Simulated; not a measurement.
# Magnetic state of FeO from several starts, part 2 of 2

Wanted: the moments of FeO and the energy of each order that was tried.

Plane-wave spin-polarised DFT; first run at LDA with U = 5.85 eV on Fe d; each input names its own settings.

So far, largest site moment (μB): step 2 (run 1 (ferro ++)) 3.47; step 3 (start 2: antiferro q=(0,0,1/2) +−+−) 3.48.

### Step 4. Order 3, typed as antiferro +−

Level of this step: LDA with U = 5.85 eV on Fe d; plane-wave spin-polarised DFT, collinear, default PAW files, self-consistent single point.

The density is converged from the given moments; the state reached depends on that start.

To compare like with like, the orbital state of the lowest run so far is carried over.

Input file input.yaml:

```yaml
crystal:
  lattice:
    - [2.682362, -1.52443, 0.0]
    - [2.682362, 1.52443, 0.0]
    - [-0.234311, 0.0, 5.269449]
  atoms:
    - { symbol: Fe, position: [0.0, 0.0, 0.0], spin: 4.0 }
    - { symbol: Fe, position: [0.0, 0.0, 0.5], spin: -4.0 }
    - { symbol: O, position: [0.664533, 0.664533, 0.255701] }
    - { symbol: O, position: [0.335467, 0.335467, 0.744299] }
magnetization:
  spin_polarized: true
kpoints:
  mp_grid: { grid: [8, 8, 4] }
hamiltonian:
  xc: lda
  hubbard:
    occupation_matrices:
      a0_more:
        matrix:
          - [0.9963, -0.0003, 0.0, 0.001, 0.0]
          - [-0.0003, 0.9959, 0.0, -0.001, 0.0]
          - [0.0, 0.0, 0.9958, 0.0, 0.0014]
          - [0.001, -0.001, 0.0, 0.9968, 0.0]
          - [0.0, 0.0, 0.0014, 0.0, 0.9971]
      a0_less:
        matrix:
          - [0.5216, 0.2888, 0.0, -0.3733, 0.0]
          - [0.2888, 0.2406, 0.0, -0.1965, 0.0]
          - [0.0, 0.0, 0.1, 0.0, -0.037]
          - [-0.3733, -0.1965, 0.0, 0.354, 0.0]
          - [0.0, 0.0, -0.037, 0.0, 0.0542]
      a1_more:
        matrix:
          - [0.9917, -0.0009, 0.0, -0.001, 0.0]
          - [-0.0009, 0.9953, 0.0, 0.0016, 0.0]
          - [0.0, 0.0, 0.9959, 0.0, -0.0015]
          - [-0.001, 0.0016, 0.0, 0.9967, 0.0]
          - [0.0, 0.0, -0.0015, 0.0, 0.997]
      a1_less:
        matrix:
          - [0.8917, 0.1506, 0.0, 0.2329, 0.0]
          - [0.1506, 0.1191, 0.0, 0.0024, 0.0]
          - [0.0, 0.0, 0.0757, 0.0, 0.0339]
          - [0.2329, 0.0024, 0.0, 0.1266, 0.0]
          - [0.0, 0.0, 0.0339, 0.0, 0.0628]
    sites:
      - { site: 0, l: d, u_eff: 5.85, starting_ns: [{ spin: up, occupation_matrix: a0_more }, { spin: down, occupation_matrix: a0_less }] }
      - { site: 1, l: d, u_eff: 5.85, starting_ns: [{ spin: up, occupation_matrix: a1_less }, { spin: down, occupation_matrix: a1_more }] }
scf:
  occupations: { method: fermi_dirac, width: 0.05 }
  lower_state_search: "off"
checkpoint:
  write: ground.run
  compress: false
  write_wavefunctions: false
  write_every: 100000
```

On the command line:

```
$ dft run input.yaml --threads 2 --pin off --max-ram 5120MiB --backend cpu --events-out ev --progress --plain --runs-dir out
```

Numbers of over 12 decimals in the logs are rounded to 6 here.

Log:

```text
[...]
Crystal: 4 atoms, lattice volume = 43.094 Å³
Basis set: ecut = 420 eV, 837 PW (Γ)
Bands: 32, of which v1, the nominal top of the filled ones, is band 22 counted from 1 (21 counted from 0)
Symmetry: 4 space group operations
[...]
k-points: 78 of 256
[...]
Starting moments: Σ|m| = 8 μB on 2 of 4 sites
[...]
Free energy (F): -9944.607036 eV
[...]
Internal energy: -9944.607036 eV  (E = F + TS)
E sigma→0 (E₀):  -9944.607036 eV
Fermi energy:    12.034975 eV
[...]
--- Specified on-site occupations, and those of the state reported ---
  electrons in the specified blocks: 12.5048 specified, 12.5075 found
[...]
Occupation matrices written to <dir>
[key lines of the parts left out:]
SCF converged after 15 iterations
Magnetization: 0.0000 μB (22.0000 up, 22.0000 down)
```

The job ended after 6.8 s (2 threads of Arm Neoverse V2, shared host; peak memory 0.45 GiB; 13 s of CPU time).

Site moment by atom:

```csv
atom,site moment (μB)
Fe1,3.47
Fe2,-3.45
O3,0.00
O4,0.00
```

The run ends antiferromagnetic, with moments up to 3.47 μB.

### Step 5. Order 4, typed as antiferro q=(1/2,1/2,0) +−+−

The shells start from the occupation matrices of the lowest run so far, in the hope that the orders share one orbital state.

This order needs a doubled cell of 8 atoms.

Edit input.yaml of step 4 so:

```diff
@@ -2,4 +2,4 @@
   lattice:
-    - [2.682362, -1.52443, 0.0]
-    - [2.682362, 1.52443, 0.0]
+    - [5.364724, -3.04886, 0.0]
+    - [5.364724, 0.0, 0.0]
     - [-0.234311, 0.0, 5.269449]
@@ -7,5 +7,9 @@
     - { symbol: Fe, position: [0.0, 0.0, 0.0], spin: 4.0 }
-    - { symbol: Fe, position: [0.0, 0.0, 0.5], spin: -4.0 }
-    - { symbol: O, position: [0.664533, 0.664533, 0.255701] }
-    - { symbol: O, position: [0.335467, 0.335467, 0.744299] }
+    - { symbol: Fe, position: [0.5, 0.0, 0.0], spin: -4.0 }
+    - { symbol: Fe, position: [0.0, 0.0, 0.5], spin: 4.0 }
+    - { symbol: Fe, position: [0.5, 0.0, 0.5], spin: -4.0 }
+    - { symbol: O, position: [0.0, 0.664533, 0.255701] }
+    - { symbol: O, position: [0.5, 0.664533, 0.255701] }
+    - { symbol: O, position: [0.0, 0.335467, 0.744299] }
+    - { symbol: O, position: [0.5, 0.335467, 0.744299] }
 magnetization:
@@ -13,3 +17,3 @@
 kpoints:
-  mp_grid: { grid: [8, 8, 4] }
+  mp_grid: { grid: [4, 8, 4] }
 hamiltonian:
@@ -48,3 +52,5 @@
       - { site: 0, l: d, u_eff: 5.85, starting_ns: [{ spin: up, occupation_matrix: a0_more }, { spin: down, occupation_matrix: a0_less }] }
-      - { site: 1, l: d, u_eff: 5.85, starting_ns: [{ spin: up, occupation_matrix: a1_less }, { spin: down, occupation_matrix: a1_more }] }
+      - { site: 1, l: d, u_eff: 5.85, starting_ns: [{ spin: up, occupation_matrix: a0_less }, { spin: down, occupation_matrix: a0_more }] }
+      - { site: 2, l: d, u_eff: 5.85, starting_ns: [{ spin: up, occupation_matrix: a1_more }, { spin: down, occupation_matrix: a1_less }] }
+      - { site: 3, l: d, u_eff: 5.85, starting_ns: [{ spin: up, occupation_matrix: a1_less }, { spin: down, occupation_matrix: a1_more }] }
 scf:
```

Log:

```text
[...]
Free energy (F): -19889.197754 eV
[...]
Internal energy: -19889.197754 eV  (E = F + TS)
E sigma→0 (E₀):  -19889.197754 eV
Entropy (-TS):   -0.000000 eV (-0.000 meV/atom)
Fermi energy:    12.219611 eV
[...]
--- Specified on-site occupations, and those of the state reported ---
  electrons in the specified blocks: 25.0096 specified, 24.9966 found
[...]
Occupation matrices written to <dir>
[key lines of the parts left out:]
SCF converged after 39 iterations
Magnetization: 0.0000 μB (44.0000 up, 44.0000 down)
```

Wall time 25 s (2 threads); peak memory 0.64 GiB; 48 s of CPU time.

The run ends antiferromagnetic, with moments up to 3.47 μB, 2.04 meV an atom above the first run in free energy.

### Step 6. Start 5: antiferro q=(1/2,1/2,1/2) +−+−

To compare like with like, the orbital state of the lowest run so far is carried over.

This order needs a doubled cell of 8 atoms.

This run holds the same structure in another cell (c 5.275 → 6.007 Å, α 92.5 → 66.0°, β 92.2 → 61.3°).

Edit input.yaml of step 5 so:

```diff
@@ -4,3 +4,3 @@
     - [5.364724, 0.0, 0.0]
-    - [-0.234311, 0.0, 5.269449]
+    - [2.448051, -1.52443, 5.269449]
   atoms:
@@ -8,8 +8,8 @@
     - { symbol: Fe, position: [0.5, 0.0, 0.0], spin: -4.0 }
-    - { symbol: Fe, position: [0.0, 0.0, 0.5], spin: 4.0 }
-    - { symbol: Fe, position: [0.5, 0.0, 0.5], spin: -4.0 }
-    - { symbol: O, position: [0.0, 0.664533, 0.255701] }
-    - { symbol: O, position: [0.5, 0.664533, 0.255701] }
-    - { symbol: O, position: [0.0, 0.335467, 0.744299] }
-    - { symbol: O, position: [0.5, 0.335467, 0.744299] }
+    - { symbol: Fe, position: [0.75, 0.0, 0.5], spin: 4.0 }
+    - { symbol: Fe, position: [0.25, 0.0, 0.5], spin: -4.0 }
+    - { symbol: O, position: [0.8721495, 0.664533, 0.255701] }
+    - { symbol: O, position: [0.3721495, 0.664533, 0.255701] }
+    - { symbol: O, position: [0.6278505, 0.335467, 0.744299] }
+    - { symbol: O, position: [0.1278505, 0.335467, 0.744299] }
 magnetization:
@@ -17,3 +17,3 @@
 kpoints:
-  mp_grid: { grid: [4, 8, 4] }
+  mp_grid: { grid: [8, 8, 8] }
 hamiltonian:
```

Log:

```text
[...]
Crystal: 8 atoms, lattice volume = 86.189 Å³
Basis set: ecut = 420 eV, 1681 PW (Γ), FFT grids on a1−a2, a2, a3
Bands: 63, of which v1, the nominal top of the filled ones, is band 44 counted from 1 (43 counted from 0)
Symmetry: 2 space group operations
[...]
k-points: 150 of 512 (time reversal used)
[...]
Starting moments: Σ|m| = 16 μB on 4 of 8 sites
[...]
Free energy (F): -19889.119290 eV
[...]
Internal energy: -19889.119290 eV  (E = F + TS)
E sigma→0 (E₀):  -19889.119290 eV
Fermi energy:    12.155691 eV
[...]
--- Specified on-site occupations, and those of the state reported ---
  electrons in the specified blocks: 25.0096 specified, 24.9761 found
[...]
Occupation matrices written to <dir>
[key lines of the parts left out:]
SCF converged after 39 iterations
Magnetization: 0.0000 μB (44.0000 up, 44.0000 down)
```

Wall time 2.2 min (2 threads); peak memory 1.2 GiB; 4.3 min of CPU time.

The run ends antiferromagnetic, with moments up to 3.48 μB, 11.8 meV an atom above the first run in free energy.

### Step 7. Ranking

Lowest of the starts tried; no proof of the ground state; «order kept» is no where a typed moment turned over or fell under 0.15 μB. Ranking, by row:

```csv
typed order,final state,order kept,energy over the lowest (meV an atom),energy (meV a magnetic atom),largest moment (μB),net moment (μB a cell),atoms
ferro ++,antiferromagnetic,no,0,0,3.47,0,4
antiferro +-,antiferromagnetic,yes,0.001,0.001,3.47,0,4
"antiferro q=(1/2,1/2,0) +-+-",antiferromagnetic,yes,2.04,4.08,3.474,0,8
"antiferro q=(0,0,1/2) +-+-",antiferromagnetic,yes,7.036,14.07,3.484,0,8
"antiferro q=(1/2,1/2,1/2) +-+-",antiferromagnetic,yes,11.85,23.7,3.48,0,8
```

### Step 8. Outcome

```yaml
lowest_state_found: antiferromagnetic (typed ferro ++)
largest_site_moment_in_that_state: 3.47 μB
net_moment_a_cell_in_that_state: 0 μB
next_state: antiferromagnetic, 4.08 meV a magnetic atom higher
```

Of the runs that finished, the antiferromagnetic state from the start «ferro ++» lies lowest, with moments up to 3.47 μB, 4.1 meV a magnetic atom below the next, another antiferromagnetic state. 1 of 5 starts lost or turned typed moments, so their energies belong to the state reached, not the one typed. The moments on Fe change by no more than 1 % between the orders, so they keep their size.

Caveats: The k meshes of the cells are not all equivalent, which blurs small differences. Only the starts of this study were tried, which is no proof of the ground state: further patterns and wavevectors are not in the ranking. The cell is a computed entry of a database, at its computed volume; whether it is the phase that this substance takes at low temperature was not checked, so the results belong to this structure alone.

[Logs and program files are shortened in this print: banners, set-up blocks, solver, clock and traceback lines can be left out without a mark of their own.]

[Logs are printed without paths, hosts, clocks, repeated set-up lines and the standing remarks that a program may print on its own settings, such as how far it seeks lower states.]

[Hosts, paths, dates, database ids (printed as entryN), source tags and the programs' standing remarks are cut or masked in the printed files.]

[Where a cell is said to come from a database of computed structures, the database is the Materials Project.]
